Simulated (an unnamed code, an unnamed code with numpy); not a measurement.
# MoS2: Seebeck coefficient, 900 K against p-type doping, fitted and tested on a withheld row

System: MoS2, 1 Mo and 2 S in the cell, space group P-6m2. Cell as run: a = 3.141, b = 3.141, c = 17.338 Å, angles 90.0, 90.0, 120.0°, 3 atoms. From the study “MoS2: band edges, effective masses and transport”.

Method: DFT PBEsol, scalar-relativistic, plane waves, PAW; PAW set soft_1 (unnamed code). Settings shared by all rows: cutoff 420 eV. Semilocal functionals usually give gaps that are too small, and light masses that are too light along with them. Spin–orbit coupling is left out, which can shift and split bands of the heavier elements. If the crystal is layered, the relaxed spacing and all that follows from it lack the dispersion forces that bind the layers.

Boltzmann transport in rigid bands with a constant relaxation time, without phonon drag. Mean of the diagonal.

The table, with one value held back:

| p-type doping (cm⁻³) | Seebeck coefficient, 900 K (μV/K) |
| --- | --- |
| 1.000e17 | 930.4 |
| 1.000e18 | 738.5 |
| 3.000e18 | 644.0 |
| 1.000e19 | 540.8 |
| 3.000e19 | 447.7 |
| 1.000e20 | 349.3 |
| 3.000e20 | 268.4 |
| 1.000e21 | ? |

Choose a law, fit it, and give the withheld Seebeck coefficient, 900 K (p-type doping = 1.000e21 cm⁻³).

**Law.** For a non-degenerate semiconductor the Seebeck coefficient moves by (k/e) ln 10 = 198 μV/K for each decade of carriers, a straight line in log10 n. Only rows with |S| over 200 μV/K (a picked bound, near the onset of degeneracy) and past any maximum of |S| are used. In symbols, S = c0 + c1 log10 n, with Seebeck coefficient, 900 K in μV/K.

**Fit.** Least squares on 7 rows: the means are 18.9187 for log10 n and 559.871 for the value; the sums about the means are Sxx = 8.63634 and Sxy = -1658.27. So c1 = Sxy/Sxx = -192.01 and c0 = 559.871 − c1 × 18.9187 = 4192.46.

```csv
p-type doping (cm⁻³),log10 n,computed,fit,computed − fit
1.000e17,17,930.4,928.29,2.11
1.000e18,18,738.5,736.28,2.22
3.000e18,18.477,644.0,644.69,-0.69
1.000e19,19,540.8,544.27,-3.47
3.000e19,19.477,447.7,452.68,-4.98
1.000e20,20,349.3,352.26,-2.96
3.000e20,20.477,268.4,260.67,7.73
```

The slope is -192 μV/K a decade, 97 % of the non-degenerate 198.

**Prediction.** At p-type doping = 1.000e21 cm⁻³, log10 n = 21, so the law predicts 160.25 μV/K. The computed value is 201.9 μV/K, 41.65 above the prediction (26.0 % of it). The row lies beyond the fitted rows, so this is an extrapolation. The miss is 10 times the rms residual of the fit, 4.06.

So the prediction fails: the law follows the fitted rows but not this one.

Measured cost of this study's runs, whether or not they are used above (unnamed code, PBEsol, MoS2, 3 atoms, cutoff 420 eV), all on 4 threads of Arm Neoverse V1, shared host:

| run | k-mesh | dense mesh | runs | wall time |
| --- | --- | --- | --- | --- |
| SCF | 6×6×1 | – | 1 | 0.8 s |
| cell relaxation | 9×9×2 | – | 2 | 7.1 to 7.8 s each |
| SCF, dense-mesh levels and bands, from a saved state | 9×9×2 | 24×24×4 | 1 | 19 s |
| SCF and states at listed k-points, from a saved state | 9×9×2 | – | 3 | 5.3 to 25 s each |

Each time is that of one step. Some steps read the files of earlier runs, which need not all be listed here.

[Launcher and loader lines and one remark on files are left out of these logs.]

[Logs are printed without paths, hosts, clocks, repeated set-up lines and the standing remarks that a program may print on its own settings, such as how far it seeks lower states.]

[Hosts, paths, dates, database ids (printed as entryN), source tags and the programs' standing remarks are cut or masked in the printed files.]
